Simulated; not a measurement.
# Formation energy and levels of the antisite K_Pd in K2PdCl4 (P4/mmm)

Aim: at which Fermi levels does K_Pd in K2PdCl4 (P4/mmm) change its charge? The model is a cell of 56 host atoms with 1 Pd taken out and 1 K put in.

Calculated with an electronic-structure code; place-levels on PBEsol runs: charge-transition levels and formation energies with image-charge correction and potential alignment at the atomic sites.

## (1) Set-up

The cell holds 56 atoms: 17 K, 7 Pd and 32 Cl. Its edges and angles: a = 9.890 Å, b = 9.890 Å, c = 16.353 Å, α = 90.0°, β = 90.0°, γ = 90.0°. It derives from K2PdCl4 (space group P4/mmm). Nearest the centre at fractional (0.500, 0.500, 0.500): K34 at 0.00 Å, Cl38 at 2.29 Å, Cl42 at 2.29 Å, Cl39 at 2.29 Å, Cl36 at 2.29 Å, K16 at 4.05 Å, K30 at 4.05 Å, K31 at 4.05 Å.

Coordinates:

```xyz
56
Lattice="6.9936 6.9936 0.0000 -6.9936 6.9936 0.0000 0.0000 0.0000 16.3525" Properties=species:S:1:pos:R:3 pbc="T T T"
K    -3.4968    6.9936    2.0441
K     3.4968    6.9936    2.0441
K     0.0000    3.4968    2.0441
K     0.0000   10.4904    2.0441
Pd    0.0000    0.0000    0.0000
Pd    0.0000    6.9936    0.0000
Cl   -5.3717    5.3717    0.0000
Cl    1.6219    5.3717    0.0000
Cl    1.6219    1.6219    0.0000
Cl    1.6219    8.6155    0.0000
Cl   -1.6219    5.3717    0.0000
Cl    5.3717    5.3717    0.0000
Cl   -1.6219    1.6219    0.0000
Cl   -1.6219    8.6155    0.0000
K    -3.4968    6.9936    6.1322
K     3.4968    6.9936    6.1322
K     0.0000    3.4968    6.1322
K     0.0000   10.4904    6.1322
Pd    0.0000    0.0000    4.0881
Pd    0.0000    6.9936    4.0881
Cl   -5.3717    5.3717    4.0881
Cl    1.6219    5.3717    4.0881
Cl    1.6219    1.6219    4.0881
Cl    1.6219    8.6155    4.0881
Cl   -1.6219    5.3717    4.0881
Cl    5.3717    5.3717    4.0881
Cl   -1.6219    1.6219    4.0881
Cl   -1.6219    8.6155    4.0881
K    -3.4968    6.9936   10.2203
K     3.4968    6.9936   10.2203
K     0.0000    3.4968   10.2203
K     0.0000   10.4904   10.2203
Pd    0.0000    0.0000    8.1763
K     0.0000    6.9936    8.1763
Cl   -5.3717    5.3717    8.1763
Cl    1.6219    5.3717    8.1763
Cl    1.6219    1.6219    8.1763
Cl    1.6219    8.6155    8.1763
Cl   -1.6219    5.3717    8.1763
Cl    5.3717    5.3717    8.1763
Cl   -1.6219    1.6219    8.1763
Cl   -1.6219    8.6155    8.1763
K    -3.4968    6.9936   14.3084
K     3.4968    6.9936   14.3084
K     0.0000    3.4968   14.3084
K     0.0000   10.4904   14.3084
Pd    0.0000    0.0000   12.2644
Pd    0.0000    6.9936   12.2644
Cl   -5.3717    5.3717   12.2644
Cl    1.6219    5.3717   12.2644
Cl    1.6219    1.6219   12.2644
Cl    1.6219    8.6155   12.2644
Cl   -1.6219    5.3717   12.2644
Cl    5.3717    5.3717   12.2644
Cl   -1.6219    1.6219   12.2644
Cl   -1.6219    8.6155   12.2644
```

Screening for the image-charge correction: ε∞ = (2.99, 2.99, 2.47), ε0 = (5.62, 5.62, 4.55), from a response run on this crystal (DFPT, PBEsol) at that run's own cell.

The cell's shortest repeat is 9.9 Å.

## (2) What was run first

A transition level is the Fermi level at which two charge states cost the same, so each charge needs its own total energy, at its own relaxed structure.

Random displacements of about 0.05 Å break the site symmetry at the start, so that the relaxation can reach a distorted minimum if there is one. Forces are taken at one point at (¼, ¼, ¼). The cell holds 1 electron more than the neutral one, with a uniform background that keeps it neutral on the whole.

The sampling was tested on the host first: at the k-points planned (1x1x1 shifted 0.25 0.25 0.25) its energy lies 0.000 eV an atom from the dense-mesh value, under the bound of 0.02 eV set for this test; that bounds the host's error, not the defect's.

One state's input; the others differ in charge, spin, start and seed, and in occupations where the table says so.

The input, qm1.relax/input.yaml:

```yaml
crystal:
  lattice:
    - [6.99361511, 6.99361511, 0.0]
    - [-6.99361511, 6.99361511, 0.0]
    - [0.0, 0.0, 4.08812543]
  atoms:
    - { symbol: K, position: [0.25, 0.75, 0.5] }
    - { symbol: K, position: [0.75, 0.25, 0.5] }
    - { symbol: K, position: [0.25, 0.25, 0.5] }
    - { symbol: K, position: [0.75, 0.75, 0.5] }
    - { symbol: Pd, position: [0.0, 0.0, 0.0] }
    - { symbol: Pd, position: [0.5, 0.5, 0.0] }
    - { symbol: Cl, position: [0.0, 0.76809166, 0.0] }
    - { symbol: Cl, position: [0.5, 0.26809166, 0.0] }
    - { symbol: Cl, position: [0.23190834, 0.0, 0.0] }
    - { symbol: Cl, position: [0.73190834, 0.5, 0.0] }
    - { symbol: Cl, position: [0.26809166, 0.5, 0.0] }
    - { symbol: Cl, position: [0.76809166, 0.0, 0.0] }
    - { symbol: Cl, position: [0.0, 0.23190834, 0.0] }
    - { symbol: Cl, position: [0.5, 0.73190834, 0.0] }
  supercell: [1, 1, 4]
  defects: [{ substitution: { at: 33, symbol: K } }]
total_charge: -1
basis:
  ecutwfc: 420
  xc_grid: 2
hamiltonian:
  xc: pbesol
kpoints:
  mp_grid: { grid: [1, 1, 1], shift: [0.25, 0.25, 0.25] }
scf:
  occupations: { method: fixed }
  max_iter: 100
output:
  forces: true
  charged_corrections: { epsilon: [2.99, 2.99, 2.47], static_epsilon: [5.62, 5.62, 4.55] }
relax:
  f_tol: 0.02
  max_steps: 80
  random_displacement: { amplitude: 0.05, seed: 6688 }
checkpoint:
  write: "../qm1.relax.run"
  compress: false
  write_wavefunctions: true
  write_every: 100000
```

The run is started by

```bash
dft run input.yaml --threads 4 --pin off --max-ram 7536MiB --backend cpu --events-out ev --progress --plain --runs-dir out
```

The relaxed structure is kept and the sampling changed to a 2×2×2 shifted mesh.

The run of this state that the levels use, under PBEsol:

The input, qm1.point/input.yaml:

```yaml
crystal:
  checkpoint: "../qm1.relax.run"
  host: checkpoint
total_charge: -1
basis:
  ecutwfc: 420
  xc_grid: 2
hamiltonian:
  xc: pbesol
kpoints:
  mp_grid: { grid: [2, 2, 2], shift: [0.5, 0.5, 0.5] }
scf:
  occupations: { method: fermi_dirac, width: 0.01 }
  max_iter: 100
output:
  forces: true
  eigenvalues: true
  charged_corrections:
    epsilon: [2.99, 2.99, 2.47]
    static_epsilon: [5.62, 5.62, 4.55]
    defect_position: [0.5, 0.5, 0.5]
  eigenstates: { localisation: true }
  populations: true
  band_densities: [{ bands: [v1, v1] }, { bands: [c1, c1] }]
  write_density: true
  write_potential: true
  volumetric_format: npy
checkpoint:
  read: "../qm1.relax.run"
  write: "../qm1.point.run"
  compress: false
  write_wavefunctions: false
  write_every: 100000
```

The run is started by

```bash
dft run input.yaml --threads 4 --pin off --max-ram 7536MiB --backend cpu --events-out ev --progress --plain --runs-dir out
```

Relaxations under PBEsol at one point at (¼, ¼, ¼); times on 4 threads of Arm Neoverse V2, shared host:

```tsv
charge	moment (μB)	occupations	outcome	steps	largest displacement against the far atoms (Å)	time
−1	0	fixed	converged	10	0.90	4.4 min
0	1	fixed	not converged	2	-	8.2 min
0	1	fermi-dirac	converged	11	0.87	17 min
```

Single points under PBEsol at a 2×2×2 shifted mesh; times on 4 threads of Arm Neoverse V2, shared host:

```tsv
charge	moment (μB)	occupations	outcome	time
−1	0	fermi-dirac	converged	2.5 min
0	1	fermi-dirac	converged	9.2 min
```

Distances (Å) from K34 to the nearest atoms after relaxation with PBEsol:

```tsv
charge	moment (μB)	1.	2.	3.	4.	5.	6.
−1	0	Cl 2.87	Cl 2.87	Cl 2.87	Cl 2.87	Pd 3.28	K 3.72
0	1	Cl 2.88	Cl 2.88	Cl 2.88	Cl 2.88	Pd 3.29	K 3.72
```

## (3) Levels against the band edges, PBEsol

A charged cell interacts with its images and the background, and its potential has another zero than the host's. place-levels removes the first by a point-charge model, screened by the static dielectric constant since the ions have relaxed around the charge, and the second by comparing potentials at atoms far from the defect.

The host is a run of the defect-free crystal in the same cutoffs, grids and k-points, so that basis and sampling errors cancel in part in the differences. Its band edges come from a run of the primitive cell that searches the zone for them. The host is run in a cell of 14 atoms on a matching mesh. Chemical potentials are energies per atom of Pd (fcc) and K (bcc), run with the same functional and cutoff.

The input, levels.point.yaml:

```yaml
host:
  run: host.point.run
  levels_from: { run: edges.point.run }
states: [qm1.point.run, q0_M1.point.run]
geometry_from:
  qm1.point.run: qm1.relax.run
  q0_M1.point.run: q0_M1.relax_smeared.run
  host.point.run: host.relax.run
chemical_potentials:
  Pd:
    energy: -6906.641786
    dataset: "<sha256 of the dataset>"
  K:
    energy: -1516.029766
    dataset: <sha256 of the dataset>
epsilon: [2.99, 2.99, 2.47]
static_epsilon: [5.62, 5.62, 4.55]
vertical:
  - { from: qm1.point.run, to: qm1.point_neutral.run }
```

The run is started by

```bash
dft place-levels levels.point.yaml -- --threads 4 --pin off --max-ram 7536MiB
```

Wall time 0.23 s (4 threads of Arm Neoverse V2, shared host).

What does the calculation give for the gap of the host and level (0/minus 1)?

Of the charges placed (−1 and 0), the lowest changes at 0.11 eV (0/−1) above the valence top, in a gap of 1.53 eV. (0/−1) lies nearer to a band edge than the share of the finite-size correction in it (0.25 eV), and that correction holds for a localised charge alone. (0/−1) lies 0.11 eV from a band edge, less than the doubt on such levels.

| Quantity | Value |
| --- | --- |
| gap of the host | 1.53 eV (PBEsol) |
| level (0/minus 1) | 0.11 eV above the valence top |
| lowest of the charges placed, just above the valence top (0.02 eV) | 0 |
| lowest of the charges placed, just below the conduction bottom (0.02 eV) | −1 |
| lowest formation energy at mid-gap of the charges run, elemental references | -1.14 eV |

Charges above 0 and below −1 were not placed, so these runs say nothing of levels that involve them. States placed: 0 at 1 μB; −1 at 0 μB. Other spin states or structures, where not listed, weren't placed. At charge −1 and 0 the atom put in ends up to 0.9 Å from its starting place, so the name tells the start alone and the levels can join different sites. The lowest formation energy (elemental references) is negative across the gap, so the defect would form by itself: these chemical potentials lie beyond what competing compounds allow, or the host is unstable against it. The program doubts the alignment of potentials for at least one state, a sign that the cell is small. What this leaves open: PBEsol makes the gap too small and tends to spread out bound carriers; where a gas molecule sets a chemical potential or the host's formation energy, its binding is uncorrected; spin–orbit coupling, which can matter with heavy atoms, is left out.

[Logs are printed without paths, hosts, clocks, repeated set-up lines and the standing remarks that a program may print on its own settings, such as how far it seeks lower states.]

[Hosts, paths, dates, database ids (printed as entryN), source tags and the programs' standing remarks are cut or masked in the printed files.]

[Where a table of states has a column of steps, it counts the stored structures, which are thinned; the runs took as many ionic steps or more.]

[A defect's name tells the site on which it was built; relaxed atoms can leave that site.]

[For some hosts the program warned that the k-mesh of the response run may be too coarse for force constants and the static dielectric constant; such warnings are not shown here.]
